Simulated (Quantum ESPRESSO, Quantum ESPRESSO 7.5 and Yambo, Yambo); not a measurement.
**PtSe2 (1T monolayer): a self-consistent loop beyond G0W0, cycle by cycle**

Wanted: G0W0 and self-consistent gaps of PtSe2 (1T monolayer).

Method: PBE and many-body steps on it, plane waves, in Quantum ESPRESSO 7.5 and Yambo 5.3.0.

**What was measured.**

- Gap 1.9 ± 0.05 eV: quasiparticle gap from STS, domains aligned with graphene; scanning tunneling spectroscopy; 8.5 K; monolayer (MBE-grown monolayer on epitaxial bilayer graphene, twist angle near 0 deg) on bilayer graphene on SiC(0001) (“Angular dependence of the interlayer coupling at the interface between two dimensional materials 1T-PtSe2 and graphene”, 2023, arxiv:2311.08165).

- Gap 2 ± 0.1 eV: quasiparticle gap of the first layer from STS; scanning tunnelling spectroscopy; 77 K; monolayer (MBE-grown first layer on HOPG) on HOPG (“Precise Layer-Dependent Electronic Structure of MBE-Grown PtSe2”, 2021, arxiv:2105.03334).

- Gap 1.95 ± 0.05 eV: quasiparticle gap of 1 ML from STS, average over islands; scanning tunnelling spectroscopy; monolayer (MBE-grown monolayer islands on bilayer graphene) on bilayer graphene on SiC(0001) (“Atomic-layer controlled THz Spintronic emission from Epitaxially grown Two dimensional PtSe2/ferromagnet heterostructures”, 2023, arxiv:2305.06895).

## 1. Set-up

The cell holds 3 atoms: 1 Pt and 2 Se. Its edges and angles: a = 3.751 Å, b = 3.751 Å, c = 15.000 Å, α = 90.0°, β = 90.0°, γ = 120.0°. It derives from  ([{'formula': 'PtSe2', 'spacegroup': 164, 'source': 'prototype of the bulk crystal'}]). Vacuum lies along c.

The structure was relaxed with PBE. The runs that relaxed it are not among those shown. Spin-orbit coupling is left out unless a step names it.

## 2. Empty states on the mesh, 6×6×1 mesh, 101 bands

This step: Quantum ESPRESSO 7.5; DFT, PBE, plane waves, norm-conserving pseudopotentials.

The sums over transitions need many empty states on a uniform mesh; this step solves for them.

Contents of pw.in:

```
&control
  calculation = 'nscf'
  prefix = 'x'
  outdir = 'o'
  pseudo_dir = 'pseudo'
/
&system
  ibrav = 0
  nat = 3
  ntyp = 2
  ecutwfc = 104.0
  nbnd = 101
  force_symmorphic = .true.
/
&electrons
  conv_thr = 1e-9
  electron_maxstep = 80
  diago_full_acc = .true.
  diago_thr_init = 5e-6
/
ATOMIC_SPECIES
  Pt 195.08 Pt.upf
  Se 78.971 Se.upf
CELL_PARAMETERS angstrom
  3.7512086967 -0.0000000002 0.0000000000
  -1.8756043482 3.2486420263 0.0000000000
  0.0000000000 0.0000000000 15.0000000000
ATOMIC_POSITIONS crystal
  Pt 0.0000000000 0.0000000000 0.5000000000
  Se 0.3333333333 0.6666666667 0.5869754134
  Se 0.6666666667 0.3333333333 0.4130245866
K_POINTS automatic
  6 6 1 0 0 0
```

Started as:

```
$ OMP_NUM_THREADS=1 mpirun -n 8 pw.x -nk 4 -in pw.in > pw.out
```

The log of the run:

```text
Program PWSCF v.7.5 starts

     This program is part of the open-source Quantum ESPRESSO suite
     for quantum simulation of materials; please cite
         "P. Giannozzi et al., J. Phys.:Condens. Matter 21 395502 (2009);
         "P. Giannozzi et al., J. Phys.:Condens. Matter 29 465901 (2017);
         "P. Giannozzi et al., J. Chem. Phys. 152 154105 (2020);
     in publications or presentations arising from this work. More details at

     Atomic positions and unit cell read from directory:
     o/x.save/

     Message from routine setup:
[...]
-207.1274-207.1274-146.6148-146.6148-146.6148-146.6148-146.5688-146.5688
[...]
25.5593  25.8582  26.0169  26.2926  26.4703  26.9908  27.2410  27.5456
    27.5703  27.8950  28.1847  28.5302  28.9514  29.6088  29.8358  29.9939
    30.6169  30.7846  30.8594  30.9232  31.2443

          k =-0.0000-0.5774 0.0000 ( 21988 PWs)   bands (ev):

     [... further k-points ...]

     highest occupied, lowest unoccupied level (ev):     0.5608    2.2323

     XML data file, pseudopotentials, collected wavefunctions

=------------------------------------------------------------------------------=
   JOB DONE.
=------------------------------------------------------------------------------=
```

Wall time 20 s (8 MPI ranks of Arm Neoverse V2, shared host); peak memory 1.3 GiB; 2.6 min of CPU time.

This step gave:

```yaml
gap: 1.671 eV
k_of_the_valence_top: 0.1667, 0.1667, 0
k_of_the_conduction_bottom: 0, 0.1667, 0
least_direct_gap: 1.743 eV
k_points_computed: 7
lowest_point_of_the_top_converged_band_above_the_valence_top: 29.32 eV
```

On this mesh the gap is 1.671 eV.

The density comes from a self-consistent run that is not shown.

## 3. Conversion and set-up

This step: Yambo 5.3.0; conversion and set-up on PBE, plane waves, norm-conserving pseudopotentials.

The states are converted to the many-body program's format and the q mesh is built.

Started as:

```
$ (cd o/x.save; p2y > p2y.log; mv SAVE ../..); yambo > setup.log
```

The log of the run:

```text
 Yambo, version 5.3.0

 [02] CORE Variables Setup
 =========================

  [02.01] Unit cells
  ==================

  Cell kind             :  HCP
  Atoms in the cell     :  Pt  Se
  number of Pt atoms    :  1
  number of Se atoms    :  2

  List of atomic masses
  Mass of Pt    :  195.0800
  Mass of Se    :  78.97100

  List of atomic coordinates    : [cc]
  Pt1       :   0.00000   0.00000  14.17295  order 1
  Se1       : -0.16547E-09   4.0927       16.638      order 2
  Se2       :   3.54438   2.04635  11.70755  order 3

[...]
BZ  Q-points                                      :   36

 K/Q-points units:
 rlu = crystal or reduced units; cc = cartesian coordinates; iku = interal k-units

 Q [1]          [rlu]:  0.000000  0.000000  0.000000
 Q [2]          [rlu]: -0.31909E-17  0.16667       0.0000
 Q [3]          [rlu]: -0.63818E-17  0.33333       0.0000
 Q [4]          [rlu]:  0.95727E-17 -0.50000       0.0000
 Q [5]          [rlu]:  0.166667  0.166667  0.000000
 Q [6]          [rlu]:  0.166667  0.333333  0.000000
 Q [7]          [rlu]:  0.333333  0.333333  0.000000

  [03.01] X indexes
  =================

   [03.01.01] Sigma indexes
   ========================

 [06] Game Over & Game summary
```

Hardware: 1 MPI rank.

## 4. G0W0

G0W0 replaces the xc potential by the self-energy, built once from these orbitals. Only a window of levels is corrected, while the sums run over the empty bands that the input names.

This step: G0W0 on PBE, plane waves, norm-conserving pseudopotentials.

Contents of gw1.in:

```
HF_and_locXC
gw0
dyson
ppa
em1d
rim_cut
rim_w
RandQpts= 3000000
RandGvec= 100 RL
CUTGeo= "slab z"
RandGvecW= 9 RL
EXXRLvcs= 104 Ry
VXCRLvcs= 416 Ry
Chimod= "HARTREE"
% BndsRnXp
 1 | 101 |
%
NGsBlkXp= 7 Ry
% LongDrXp
 1 | 1 | 0 |
%
% GbndRnge
 1 | 101 |
%
DysSolver= "n"
ExtendOut
PPAPntXp= 27.21138 eV
% QPkrange
 5 | 5 | 32 | 35 |
 2 | 2 | 32 | 35 |
 1 | 1 | 32 | 35 |
%
```

Started as:

```
$ OMP_NUM_THREADS=2 mpirun -n 4 yambo -F gw1.in -J gw1 -C gw1 > gw1.log
```

The log of the run:

```text
 Yambo, version 5.3.0

 [02] CORE Variables Setup
 =========================

  [... cell, symmetries and grids as in the set-up ...]

  [02.05] Energies & Occupations
  ==============================

  [X] === General ===
  [X] Electronic Temperature                        :  0.000000  0.000000 [eV K]
  [X] Bosonic    Temperature                        :  0.000000  0.000000 [eV K]
  [X] Finite Temperature mode                       : no
  [X] El. density                                   :  0.36106E+24 [cm-3]
  [X] Fermi Level                                   :  0.560801 [eV]

  [X] === Gaps and Widths ===
  [X] Conduction Band Min                           :  1.671470 [eV]
  [X] Valence Band Max                              :  0.000000 [eV]
  [X] Filled Bands                                  :   33
  [X] Empty Bands                                   :   34  101
  [X] Direct Gap                                    :  1.742775 [eV]
  [X] Direct Gap localized at k                     :  2
  [X] Indirect Gap                                  :  1.671470 [eV]
  [X] Indirect Gap between kpts                     :   5   2
  [X] Last valence band width                       :  1.322094 [eV]
  [X] 1st conduction band width                     :  1.289814 [eV]

 [03] Transferred momenta grid and indexing
 ==========================================

 IBZ Q-points                                      :   7
 BZ  Q-points                                      :   36

 K/Q-points units:
 rlu = crystal or reduced units; cc = cartesian coordinates; iku = interal k-units

 Q [1]          [rlu]:  0.000000  0.000000  0.000000
 Q [2]          [rlu]: -0.31909E-17  0.16667       0.0000
 Q [3]          [rlu]: -0.63818E-17  0.33333       0.0000
 Q [4]          [rlu]:  0.95727E-17 -0.50000       0.0000
 Q [5]          [rlu]:  0.166667  0.166667  0.000000
 Q [6]          [rlu]:  0.166667  0.333333  0.000000
 Q [7]          [rlu]:  0.333333  0.333333  0.000000

 [04] Coloumb potential Random Integration (RIM)
 ===============================================

 Performing RIM of v_slab

  [04.01] RIM initialization
  ==========================

  * Diagonal components only detected *

  8 x (sBL volume)        :  0.044685 [a.u.]
  sBZ random points       :  3000000
  Points outside the sBZ  :  24000829
  RL volume               :  0.201085 [a.u.]
  Integrated volume       :  0.201078 [a.u.]

  [04.02] RIM integrals
  =====================

  Gamma point sphere radius             :  0.040053 [a.u.]
  Points outside the sphere             :  2398884
  [Int_sBZ(q=0) 1/q^2]*(Vol_sBZ)^(-1/3) =:  7.507497
                                 should be <:  7.795600

  Summary of Coulomb integrals for non-metallic bands |Q|[au] RIM/Bare

  Q [1] 0.100000E-4 0.963043 * Q [2] 0.170580 1.006765
  Q [5] 0.295453 1.027083 * Q [3] 0.341160 1.025122
  Q [6] 0.451312 1.018067 * Q [4] 0.511740 1.014812
  Q [7] 0.590906 1.011371
  Non-periodic chartesian directions : none
  Optical renormalization            :  28.34589 [au]
  Polarizability dimension           : length

 [05] Coloumb potential CutOffslab
 =================================

 Cut directionsZ
 Slab Cutoff:Z
 Symmetry test passed : yes

 [06] Dipoles
 ============

  [06.01] Setup: observables and procedures
  =========================================

  [WARNING] [x,Vnl] slows the Dipoles computation. To neglect it rename the ns.kb_pp file

 [07] Dynamic Dielectric Matrix (PPA)
 ====================================

 [WR./gw1//ndb.pp]---------------------------------------------------------------
  Brillouin Zone Q/K grids (IBZ/BZ)                :    7   36    7   36
  RL vectors                                       :  25897 [WF]
  Coulomb cutoff potential                         : slab z
  Electronic Temperature                           :  0.000000 [K]
  Bosonic    Temperature                           :  0.000000 [K]
  PPA    diel. fun.  energies                      : Perdew, Burke & Ernzerhof(X)+Perdew, Burke & Ernzerhof(C)
[...]
Field direction                                  :  0.707107E-5  0.707107E-5   0.00000
  BZ energy Double Grid                            : no
  BZ energy DbGd points                            : 0
  BZ Q point size factor                           : -1.000000
  X Optical Averaged directions                    : none

 [08] Local Exchange-Correlation + Non-Local Fock
 ================================================

 [VXC] Plane waves :  176333
 [EXS] Plane waves :  22149

 QP @ state[ 1 ] K range:  1  2
 QP @ state[ 1 ] b range:   32   35
 QP @ state[ 2 ] K range:   5   5
 QP @ state[ 2 ] b range:   32   35

 [xc] Functional : Perdew, Burke & Ernzerhof(X)+Perdew, Burke & Ernzerhof(C)
 [xc] LIBXC used to calculate xc functional
  PP Number of Atomic Species                      :  2
  NLCC RL compoments                               :  176333
  PP Number of Atomic Species                      :  2
  NLCC RL compoments                               :  176333

 [xc] E_xc :  -62.08773 [Ha]
      E_xc :  -124.1755 [Ry]

  Local XC kind (lXC) : Perdew, Burke & Ernzerhof(X)+Perdew, Burke & Ernzerhof(C)
  Non-Local XC kind (nlXC) : Hartree-Fock

  Corrections @ K [1] :  [eV]
 <32|nlXC|32> = -16.52052  0.22237E-16 <32|lXC|32> = -14.96914  0.18882E-15
 <33|nlXC|33> = -16.52044  0.11320E-16 <33|lXC|33> = -14.96914 -0.18882E-15
 <34|nlXC|34> = -14.18268 -0.53013E-17 <34|lXC|34> = -17.79628  0.000000
 <35|nlXC|35> = -14.18271 -0.32313E-17 <35|lXC|35> = -17.79626 -0.37763E-15

  Corrections @ K [2] :  [eV]
 <32|nlXC|32> = -16.42716 -0.34884E-17 <32|lXC|32> = -14.47363 -0.94408E-16
 <33|nlXC|33> = -17.76575 -0.29532E-17 <33|lXC|33> = -15.82277  0.27142E-15
[...]
Corrections @ K [5] :  [eV]
[...]
<33|nlXC|33> = -17.51138 -0.84188E-17 <33|lXC|33> = -15.41051  0.94408E-16
 <34|nlXC|34> = -12.70571  0.13021E-17 <34|lXC|34> = -15.96928  0.000000
 <35|nlXC|35> = -13.40888 -0.32586E-17 <35|lXC|35> = -16.71135 -0.23602E-16

 [09] Dyson equation: Newton solver
 ==================================

  [09.01] RIM-W interpolation
  ===========================

  [WARNING] RIM-W works only for 2D semiconductors with slab cutoff
  Found compatible q grid: 2D
  q_min[ 1 ]:  0.16667      0.13296E-11   0.0000     [rlu]
   0.166667  0.083333  0.000000 [iku]
  q_min[ 2 ]:  0.31909E-17  0.16667       0.0000     [rlu]
   0.10261E-10  0.16667       0.0000     [iku]
  G-vectors :   9
  G-vectors loaded:   63
  Number of interpolated frequencies:  2

  Evaluating coefficients q = 0
  Evaluating coefficients q = 0

  [09.02] RIM-W integrals
  =======================

  8 x (sBL volume)        :  0.044685 [a.u.]
  sBZ random points       :  3000000
  Points outside the sBZ  :  24000829
  RL volume               :  0.201085 [a.u.]
  Integrated volume       :  0.201078 [a.u.]

  [09.03] RIM integrals
  =====================

  Comparison between head Wc = W - v averages: < Wc > [au] RIM-W/RIM

   < -Wc [Q = 1] > 0.380585E-1 0.573126E-4 * < -Wc [Q = 2] > 0.005777 0.005602
   < -Wc [Q = 3] > 0.001058 0.001037 * < -Wc [Q = 4] > 0.354841E-3 0.351117E-3
   < -Wc [Q = 5] > 0.001549 0.001514 * < -Wc [Q = 6] > 0.500434E-3 0.494383E-3
   < -Wc [Q = 7] > 0.229670E-3 0.227026E-3

  Comparison between head Wc = W - v averages: < Wc > [au] RIM-W/RIM

   < -Wc [G = 1,G`=0] > 0.380585E-1 0.573126E-4 * < -Wc [G = 2,G`=0] >-0.002073 0.000000
   < -Wc [G = 3,G`=0] >-0.002074 0.000000 * < -Wc [G = 4,G`=0] > 0.750118E-5  0.00000
   < -Wc [G = 5,G`=0] > 0.754064E-5  0.00000 * < -Wc [G = 6,G`=0] > 0.135790E-3  0.00000
   < -Wc [G = 7,G`=0] > 0.135758E-3  0.00000 * < -Wc [G = 8,G`=0] >-0.250494E-4  0.00000
   < -Wc [G = 9,G`=0] >-0.250504E-4  0.00000

 [10] G0W0 (W PPA)
 =================

 [  GW  ] Bands range     :    1  101
 [GW/PPA] G damping       :  0.100000 [eV]

 QP @ state[ 1 ] K range:  1  2
 QP @ state[ 1 ] b range:   32   35
 QP @ state[ 2 ] K range:   5   5
 QP @ state[ 2 ] b range:   32   35

  Sc/G bands                                       :    1  101
  Sc/G damping                                     :  0.100000 ev
  Sc bands terminator                              : no
  Sx RL components                                 :  22149

  QP @ state[ 1 ] K range                          :  1  2
  QP @ state[ 1 ] b range                          :   32   35
  QP @ state[ 2 ] K range                          :   5   5
  QP @ state[ 2 ] b range                          :   32   35
  GF energies kind                                 : Perdew, Burke & Ernzerhof(X)+Perdew, Burke & Ernzerhof(C)
  GF WF`s kind                                     : Perdew, Burke & Ernzerhof(X)+Perdew, Burke & Ernzerhof(C)
  Xs energies kind                                 : Perdew, Burke & Ernzerhof(X)+Perdew, Burke & Ernzerhof(C)
  Xs WF`s kind                                     : Perdew, Burke & Ernzerhof(X)+Perdew, Burke & Ernzerhof(C)

 [14] Game Over & Game summary
```

Hardware: 4 MPI ranks.

This step gave:

| Property | Result |
| --- | --- |
| G0W0 gap on the points computed | 2.741 eV |
| starting gap on the mesh | 1.671 eV |
| k of the valence top | 0, 0, 0 |
| k of the conduction bottom | 0, 0.1667, 0 |
| least direct G0W0 gap on the computed points | 2.765 eV |
| Z at the valence top | 0.7440 |
| Z at the conduction bottom | 0.7456 |

The gap on the mesh goes from 1.67 eV to 2.74 eV, a correction of +1.07 eV.

## 5. evGW0, cycle 1

This step: evGW0 on PBE, plane waves, norm-conserving pseudopotentials.

gw3.in, as its differences from gw1.in of step 4:

```diff
@@ -28,5 +28,4 @@
 % QPkrange
- 5 | 5 | 32 | 35 |
- 2 | 2 | 32 | 35 |
- 1 | 1 | 32 | 35 |
+ 1 | 7 | 25 | 38 |
 %
+GfnQPdb= "E < ./gw2/ndb.QP"
```

Started as:

```
$ OMP_NUM_THREADS=2 mpirun -n 4 yambo -F gw3.in -J gw3,gw1_W -C gw3 > gw3.log
```

The log of the run:

```text
 Yambo, version 5.3.0

 [02] CORE Variables Setup
 =========================

  [... cell, symmetries and grids as in the set-up ...]

  [02.05] Energies & Occupations
  ==============================

  [X] === General ===
  [X] Electronic Temperature                        :  0.000000  0.000000 [eV K]
  [X] Bosonic    Temperature                        :  0.000000  0.000000 [eV K]
  [X] Finite Temperature mode                       : no
  [X] El. density                                   :  0.36106E+24 [cm-3]
  [X] Fermi Level                                   :  0.560801 [eV]

  [X] === Gaps and Widths ===
  [X] Conduction Band Min                           :  1.671470 [eV]
  [X] Valence Band Max                              :  0.000000 [eV]
  [X] Filled Bands                                  :   33
  [X] Empty Bands                                   :   34  101
  [X] Direct Gap                                    :  1.742775 [eV]
  [X] Direct Gap localized at k                     :  2
  [X] Indirect Gap                                  :  1.671470 [eV]
  [X] Indirect Gap between kpts                     :   5   2
  [X] Last valence band width                       :  1.322094 [eV]
  [X] 1st conduction band width                     :  1.289814 [eV]

 [03] Transferred momenta grid and indexing
 ==========================================

 IBZ Q-points                                      :   7
 BZ  Q-points                                      :   36

 K/Q-points units:
 rlu = crystal or reduced units; cc = cartesian coordinates; iku = interal k-units

 Q [1]          [rlu]:  0.000000  0.000000  0.000000
 Q [2]          [rlu]: -0.31909E-17  0.16667       0.0000
 Q [3]          [rlu]: -0.63818E-17  0.33333       0.0000
[...]
[G+QP] Indirect Gap                               :  2.741489 [eV]
  [G+QP] Indirect Gap between kpts                  :  1  2
  [G+QP] Last valence band width                    :  1.552509 [eV]
  [G+QP] 1st conduction band width                  :  1.501832 [eV]

  [coarse-grid] Minimum Bare Gap        [ev]:  1.671470
  [coarse-grid] Minimum Gap Correction  [ev]:  1.070020

  Eqp @ K [1]
  -212.3341 -212.3341 -150.4428 -150.4428 -150.4428 -150.4428 -150.3957 -150.3957
  -100.6545  -53.7594  -53.7594  -53.6806  -48.3428  -48.3428  -48.3412  -48.3412
  -48.29992 -48.29992 -48.29709 -48.29709 -48.28410 -48.28375 -14.12540 -12.31000
[...]
Eqp @ K [2]
[...]
Eqp @ K [3]
[...]
Eqp @ K [4]
[...]
Eqp @ K [5]
[...]
Eqp @ K [6]
[...]
Eqp @ K [7]
[...]
14.56504  14.56504  14.78106  15.07687  17.56159  17.56159  17.84061  18.32578
   18.32578  18.35991  19.27516  19.42778  19.84945  19.84945  19.96850  19.96850

 [08] Dipoles
 ============

  [08.01] Setup: observables and procedures
  =========================================

 [09] Dynamic Dielectric Matrix (PPA)
 ====================================

  Sc/G bands                                       :    1  101
  Sc/G damping                                     :  0.100000 ev
  Sc bands terminator                              : no
  Sx RL components                                 :  22149

  QP @ state[ 1 ] K range                          :   1   7
  QP @ state[ 1 ] b range                          :   25   38
  GF energies kind                                 : Perdew, Burke & Ernzerhof(X)+Perdew, Burke & Ernzerhof(C)+ E < ./gw2/ndb.QP + @E Fit
  GF WF`s kind                                     : Perdew, Burke & Ernzerhof(X)+Perdew, Burke & Ernzerhof(C)
  Xs energies kind                                 : Perdew, Burke & Ernzerhof(X)+Perdew, Burke & Ernzerhof(C)
  Xs WF`s kind                                     : Perdew, Burke & Ernzerhof(X)+Perdew, Burke & Ernzerhof(C)

 [16] Game Over & Game summary
```

Numbers from this step:

- quasiparticle gap on the mesh: 2.918 eV
- gap of the density functional on the mesh: 1.671 eV
- k of the valence top: 0, 0, 0
- k of the conduction bottom: 0, 0.1667, 0
- least direct quasiparticle gap on the computed points: 2.939 eV
- Z at the valence top: 0.7453
- Z at the conduction bottom: 0.7739

Against G0W0 in Yambo (6×6×1 mesh, 101 bands, screening to 95.2 eV, Godby-Needs plasmon pole), the gap moves by +0.177 eV.

The program's own table gives 3.160 eV, which is too large where the input levels are shifted: this version takes Σc at the unshifted level E₀, yet steps from the shifted one. The value above is the Newton step from E₀, E₀ + Z(Σc + Σx − Vxc), rebuilt from the printed columns.

[end of part 1 of 2]

[Paths, hosts, dates, memory and timing lines, banners, echoed tables and standing remarks are left out of the program output.]

[Logs are printed without paths, hosts, clocks, repeated set-up lines and the standing remarks that a program may print on its own settings, such as how far it seeks lower states.]

[Runs of the session that timed out or met a known fault of the program may be left out.]

[Hosts, paths, dates, database ids (printed as entryN), source tags and the programs' standing remarks are cut or masked in the printed files.]
